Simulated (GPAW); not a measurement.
## FePt3 (Isoferroplatinum): which magnetic order is lowest

Aim: find out whether FePt3 (Isoferroplatinum) carries moments, and which collinear order costs least.

Calculated with GPAW 26.7.0; PBE; plane waves with GPAW's PAW setups, scalar-relativistic.

Report form: the programs' logs are mostly left out.

## Step 1: Set-up

It takes space group Pm-3m (No. 221, cubic). The conventional cell has a = 3.864 Å, b = 3.864 Å, c = 3.864 Å, α = 90.00°, β = 90.00°, γ = 90.00°. Nearest to Fe lie 12 Pt at 2.73 Å. Pt has 4 Fe at 2.73 Å and 8 Pt at 2.73 Å nearest. Farther neighbours are not listed.

## Step 2: Start 1: ferro +

Parallel moments need no larger cell; this start tests for a ferromagnetic state only.

Contents of order1.py:

```python
import json
import numpy as np
from ase import Atoms
from ase.parallel import paropen, parprint
from gpaw import GPAW

atoms = Atoms(['Fe', 'Pt', 'Pt', 'Pt'],
    cell=[[3.864, 0.0, 0.0],
         [0.0, 3.864, 0.0],
         [0.0, 0.0, 3.864]],
    scaled_positions=[[0.0, 0.0, 0.0],
         [0.0, 0.5, 0.5],
         [0.5, 0.0, 0.5],
         [0.5, 0.5, 0.0]],
    pbc=True,
    magmoms=[2.8, 0.0, 0.0, 0.0])
atoms.calc = GPAW(mode={'name': 'pw', 'ecut': 550},
    xc='PBE',
    kpts={'size': (8, 8, 8), 'gamma': True},
    occupations={'name': 'marzari-vanderbilt', 'width': 0.1},
    convergence={'density': 1e-05, 'energy': 1e-05},
    maxiter=200,
    mixer={'name': 'pulay', 'beta': 0.1, 'nmaxold': 5, 'weight': 100},
    symmetry={'tolerance': 1e-4},
    txt='order1.txt')
e = atoms.get_potential_energy(force_consistent=True)
res = {'free_energy': e, 'energy_sigma0': atoms.get_potential_energy(), 'fermi_energy': atoms.calc.get_fermi_level()}
res['moments'] = atoms.get_magnetic_moments().tolist()
res['total'] = atoms.get_magnetic_moment()
parprint('site moments (muB):', np.round(res['moments'], 3))
parprint(f"total moment: {res['total']:.3f} muB")
parprint(f'free energy: {e:.6f} eV')
atoms.calc.write('order1.gpw')
with paropen('results.json', 'w') as f:
    json.dump(res, f)
```

Started as:

```console
> OMP_NUM_THREADS=1 mpirun -n 2 gpaw python order1.py > order1.log
```

The job ended after 1.7 min (2 MPI ranks of Arm Neoverse V2, shared host; peak memory 0.44 GiB).

Spin moment in the augmentation sphere by atom:

```
atom  spin moment in the augmentation sphere (μB)
 Fe1                                         3.16
 Pt2                                         0.35
 Pt3                                         0.35
 Pt4                                         0.35
```

Numbers from this step:

| Item | Value |
| --- | --- |
| magnetization | 4.257 μB |
| final state | ferromagnetic |

After 28 cycles the largest moment stands at 3.16 μB.

## Step 3: Run 2 (antiferro q=(0,1/2,1/2) +-)

Another pattern of signs weighs the neighbour shells otherwise.

This order needs a doubled cell of 8 atoms. Its mesh is chosen so that both cells sample the same points.

Contents of order2.py:

```python
import json
import numpy as np
from ase import Atoms
from ase.parallel import paropen, parprint
from gpaw import GPAW

atoms = Atoms(['Fe', 'Fe', 'Pt', 'Pt', 'Pt', 'Pt', 'Pt', 'Pt'],
    cell=[[3.864, 0.0, 0.0],
         [0.0, 7.728, 0.0],
         [0.0, 3.864, 3.864]],
    scaled_positions=[[0.0, 0.0, 0.0],
         [0.0, 0.5, 0.0],
         [0.0, 0.0, 0.5],
         [0.0, 0.5, 0.5],
         [0.5, 0.75, 0.5],
         [0.5, 0.25, 0.5],
         [0.5, 0.25, 0.0],
         [0.5, 0.75, 0.0]],
    pbc=True,
    magmoms=[2.8, -2.8, 0.0, 0.0, 0.0, 0.0, 0.0, 0.0])
atoms.calc = GPAW(mode={'name': 'pw', 'ecut': 550},
    xc='PBE',
    kpts={'size': (8, 4, 8), 'gamma': True},
    occupations={'name': 'marzari-vanderbilt', 'width': 0.1},
    convergence={'density': 1e-05, 'energy': 1e-05},
    maxiter=200,
    mixer={'name': 'pulay', 'beta': 0.1, 'nmaxold': 5, 'weight': 100},
    symmetry={'tolerance': 1e-4},
    txt='order2.txt')
e = atoms.get_potential_energy(force_consistent=True)
res = {'free_energy': e, 'energy_sigma0': atoms.get_potential_energy(), 'fermi_energy': atoms.calc.get_fermi_level()}
res['moments'] = atoms.get_magnetic_moments().tolist()
res['total'] = atoms.get_magnetic_moment()
parprint('site moments (muB):', np.round(res['moments'], 3))
parprint(f"total moment: {res['total']:.3f} muB")
parprint(f'free energy: {e:.6f} eV')
atoms.calc.write('order2.gpw')
with paropen('results.json', 'w') as f:
    json.dump(res, f)
```

Started as:

```console
> OMP_NUM_THREADS=1 mpirun -n 2 gpaw python order2.py > order2.log
```

The job ended after 6.4 min (2 MPI ranks; peak memory 1.1 GiB).

The run was cut off at its time limit.

It was cut off while still iterating. More time helps where the residual falls; where it has stalled, the mixing must change.

## Step 4: Run 3 (antiferro q=(0,0,1/2) +-)

An opposed order shows whether the pairs that it reverses prefer unlike signs.

The cell is doubled to 8 atoms to hold this order. Its mesh is chosen so that both cells sample the same points.

order3.py is the script of step 3 with these lines changed:

```diff
@@ -8,12 +8,12 @@
     cell=[[3.864, 0.0, 0.0],
-         [0.0, 7.728, 0.0],
-         [0.0, 3.864, 3.864]],
+         [0.0, 3.864, 0.0],
+         [0.0, 0.0, 7.728]],
     scaled_positions=[[0.0, 0.0, 0.0],
-         [0.0, 0.5, 0.0],
          [0.0, 0.0, 0.5],
-         [0.0, 0.5, 0.5],
-         [0.5, 0.75, 0.5],
-         [0.5, 0.25, 0.5],
-         [0.5, 0.25, 0.0],
-         [0.5, 0.75, 0.0]],
+         [0.0, 0.5, 0.25],
+         [0.0, 0.5, 0.75],
+         [0.5, 0.0, 0.25],
+         [0.5, 0.0, 0.75],
+         [0.5, 0.5, 0.0],
+         [0.5, 0.5, 0.5]],
     pbc=True,
@@ -22,3 +22,3 @@
     xc='PBE',
-    kpts={'size': (8, 4, 8), 'gamma': True},
+    kpts={'size': (8, 8, 4), 'gamma': True},
     occupations={'name': 'marzari-vanderbilt', 'width': 0.1},
@@ -28,3 +28,3 @@
     symmetry={'tolerance': 1e-4},
-    txt='order2.txt')
+    txt='order3.txt')
 e = atoms.get_potential_energy(force_consistent=True)
@@ -36,3 +36,3 @@
 parprint(f'free energy: {e:.6f} eV')
-atoms.calc.write('order2.gpw')
+atoms.calc.write('order3.gpw')
 with paropen('results.json', 'w') as f:
```

Started as:

```console
> OMP_NUM_THREADS=1 mpirun -n 2 gpaw python order3.py > order3.log
```

The job ended after 6.9 min (2 MPI ranks; peak memory 0.81 GiB).

Spin moment in the augmentation sphere by atom:

| atom | spin moment in the augmentation sphere (μB) |
| --- | --- |
| Fe1 | 3.21 |
| Fe2 | -3.21 |
| Pt3 | 0.00 |
| Pt4 | 0.00 |
| Pt5 | 0.00 |
| Pt6 | 0.00 |
| Pt7 | 0.16 |
| Pt8 | -0.16 |

Read from the output:

```
magnetization : 0 μB
final state   : antiferromagnetic
```

It lies 76.4 meV a seeded atom under the first start, and its largest moment is 3.21 μB against 3.16 μB.

## Step 5: Order 4, typed as antiferro q=(1/2,1/2,1/2) +-

Reversing part of the moments tests the sign of the couplings between them.

The cell is doubled to 8 atoms to hold this order. Its mesh is chosen so that both cells sample the same points.

Contents of order4.py:

```python
import json
import numpy as np
from ase import Atoms
from ase.parallel import paropen, parprint
from gpaw import GPAW

atoms = Atoms(['Fe', 'Fe', 'Pt', 'Pt', 'Pt', 'Pt', 'Pt', 'Pt'],
    cell=[[7.728, 0.0, 0.0],
         [3.864, 3.864, 0.0],
         [3.864, 0.0, 3.864]],
    scaled_positions=[[0.0, 0.0, 0.0],
         [0.5, 0.0, 0.0],
         [0.5, 0.5, 0.5],
         [0.0, 0.5, 0.5],
         [0.0, 0.0, 0.5],
         [0.5, 0.0, 0.5],
         [0.0, 0.5, 0.0],
         [0.5, 0.5, 0.0]],
    pbc=True,
    magmoms=[2.8, -2.8, 0.0, 0.0, 0.0, 0.0, 0.0, 0.0])
atoms.calc = GPAW(mode={'name': 'pw', 'ecut': 550},
    xc='PBE',
    kpts={'size': (4, 8, 8), 'gamma': True},
    occupations={'name': 'marzari-vanderbilt', 'width': 0.1},
    convergence={'density': 1e-05, 'energy': 1e-05},
    maxiter=200,
    mixer={'name': 'pulay', 'beta': 0.1, 'nmaxold': 5, 'weight': 100},
    symmetry={'tolerance': 1e-4},
    txt='order4.txt')
e = atoms.get_potential_energy(force_consistent=True)
res = {'free_energy': e, 'energy_sigma0': atoms.get_potential_energy(), 'fermi_energy': atoms.calc.get_fermi_level()}
res['moments'] = atoms.get_magnetic_moments().tolist()
res['total'] = atoms.get_magnetic_moment()
parprint('site moments (muB):', np.round(res['moments'], 3))
parprint(f"total moment: {res['total']:.3f} muB")
parprint(f'free energy: {e:.6f} eV')
atoms.calc.write('order4.gpw')
with paropen('results.json', 'w') as f:
    json.dump(res, f)
```

Started as:

```console
> OMP_NUM_THREADS=1 mpirun -n 2 gpaw python order4.py > order4.log
```

Wall time 9.7 min (2 MPI ranks); peak memory 1.1 GiB.

The run was cut off at its time limit.

It was cut off while still iterating. More time helps where the residual falls; where it has stalled, the mixing must change.

## Step 6: Order 5, typed as no spin polarisation

A run without seeds gives the energy of the state without moments.

Contents of nospin.py:

```python
import json
import numpy as np
from ase import Atoms
from ase.parallel import paropen, parprint
from gpaw import GPAW

atoms = Atoms(['Fe', 'Pt', 'Pt', 'Pt'],
    cell=[[3.864, 0.0, 0.0],
         [0.0, 3.864, 0.0],
         [0.0, 0.0, 3.864]],
    scaled_positions=[[0.0, 0.0, 0.0],
         [0.0, 0.5, 0.5],
         [0.5, 0.0, 0.5],
         [0.5, 0.5, 0.0]],
    pbc=True)
atoms.calc = GPAW(mode={'name': 'pw', 'ecut': 550},
    xc='PBE',
    kpts={'size': (8, 8, 8), 'gamma': True},
    occupations={'name': 'marzari-vanderbilt', 'width': 0.1},
    convergence={'density': 1e-05, 'energy': 1e-05},
    maxiter=200,
    mixer={'name': 'pulay', 'beta': 0.1, 'nmaxold': 5, 'weight': 100},
    symmetry={'tolerance': 1e-4},
    txt='nospin.txt')
e = atoms.get_potential_energy(force_consistent=True)
res = {'free_energy': e, 'energy_sigma0': atoms.get_potential_energy(), 'fermi_energy': atoms.calc.get_fermi_level()}
parprint(f'free energy: {e:.6f} eV')
atoms.calc.write('nospin.gpw')
with paropen('results.json', 'w') as f:
    json.dump(res, f)
```

Started as:

```console
> OMP_NUM_THREADS=1 mpirun -n 2 gpaw python nospin.py > nospin.log
```

Elapsed: 36 s, on 2 MPI ranks; peak memory 0.4 GiB.

Numbers from this step:

- final state: non-magnetic (no spin polarisation)

It lies 1041 meV a seeded atom over the first start.

## Step 7: Energies of the orders

These are free energies at a smearing of 0.1 eV, so its entropy term is in the differences. They are divided by the number of seeded atoms, so that cells of unlike size compare. Wavevectors q in the names are fractions of the reciprocal vectors of the first run's cell.

Orders:

| start | final state | typed order kept | energy over the lowest (meV a seeded atom) | largest site moment (μB) | net moment (μB a primitive cell) | mesh matched | CPU time (s) |
| --- | --- | --- | --- | --- | --- | --- | --- |
| ferro + | ferromagnetic | yes | 76.4 | 3.164 | 4.257 | yes | 205.3 |
| antiferro q=(0,0,1/2) +- | antiferromagnetic | yes | 0 | 3.211 | 0 | yes | 823.1 |
| no spin polarisation | non-magnetic | - | 1118 | 0 | 0 | yes | 71.3 |

## Step 8: Results

```
lowest state found                 : antiferromagnetic (typed antiferro q=(0,0,1/2) +-)
largest site moment                : 3.21 μB
next state                         : ferromagnetic, 76.4 meV a seeded atom higher
energy gained by spin polarisation : 1118 meV a seeded atom
```

In words: The lowest state found is antiferromagnetic, reached from the start antiferro q=(0,0,1/2) +-, with moments up to 3.21 μB. The next state costs 76 meV a seeded atom. Forming the largest moments gains far more than ordering them, so they should outlast the ordering temperature. 2 starts gave no converged result and are missing from the ranking; a lower order may hide there. This is the lowest of 3 finished starts, no proof of the ground state. The smearing is not Fermi–Dirac, so its width is no temperature.

[Logs and program files are shortened in this print: banners, set-up blocks, solver, clock and traceback lines can be left out without a mark of their own.]

[Logs are printed without paths, hosts, clocks, repeated set-up lines and the standing remarks that a program may print on its own settings, such as how far it seeks lower states.]

[Hosts, paths, dates, database ids (printed as entryN), source tags and the programs' standing remarks are cut or masked in the printed files.]

[Where a cell is said to come from a database of computed structures, the database is the Materials Project.]
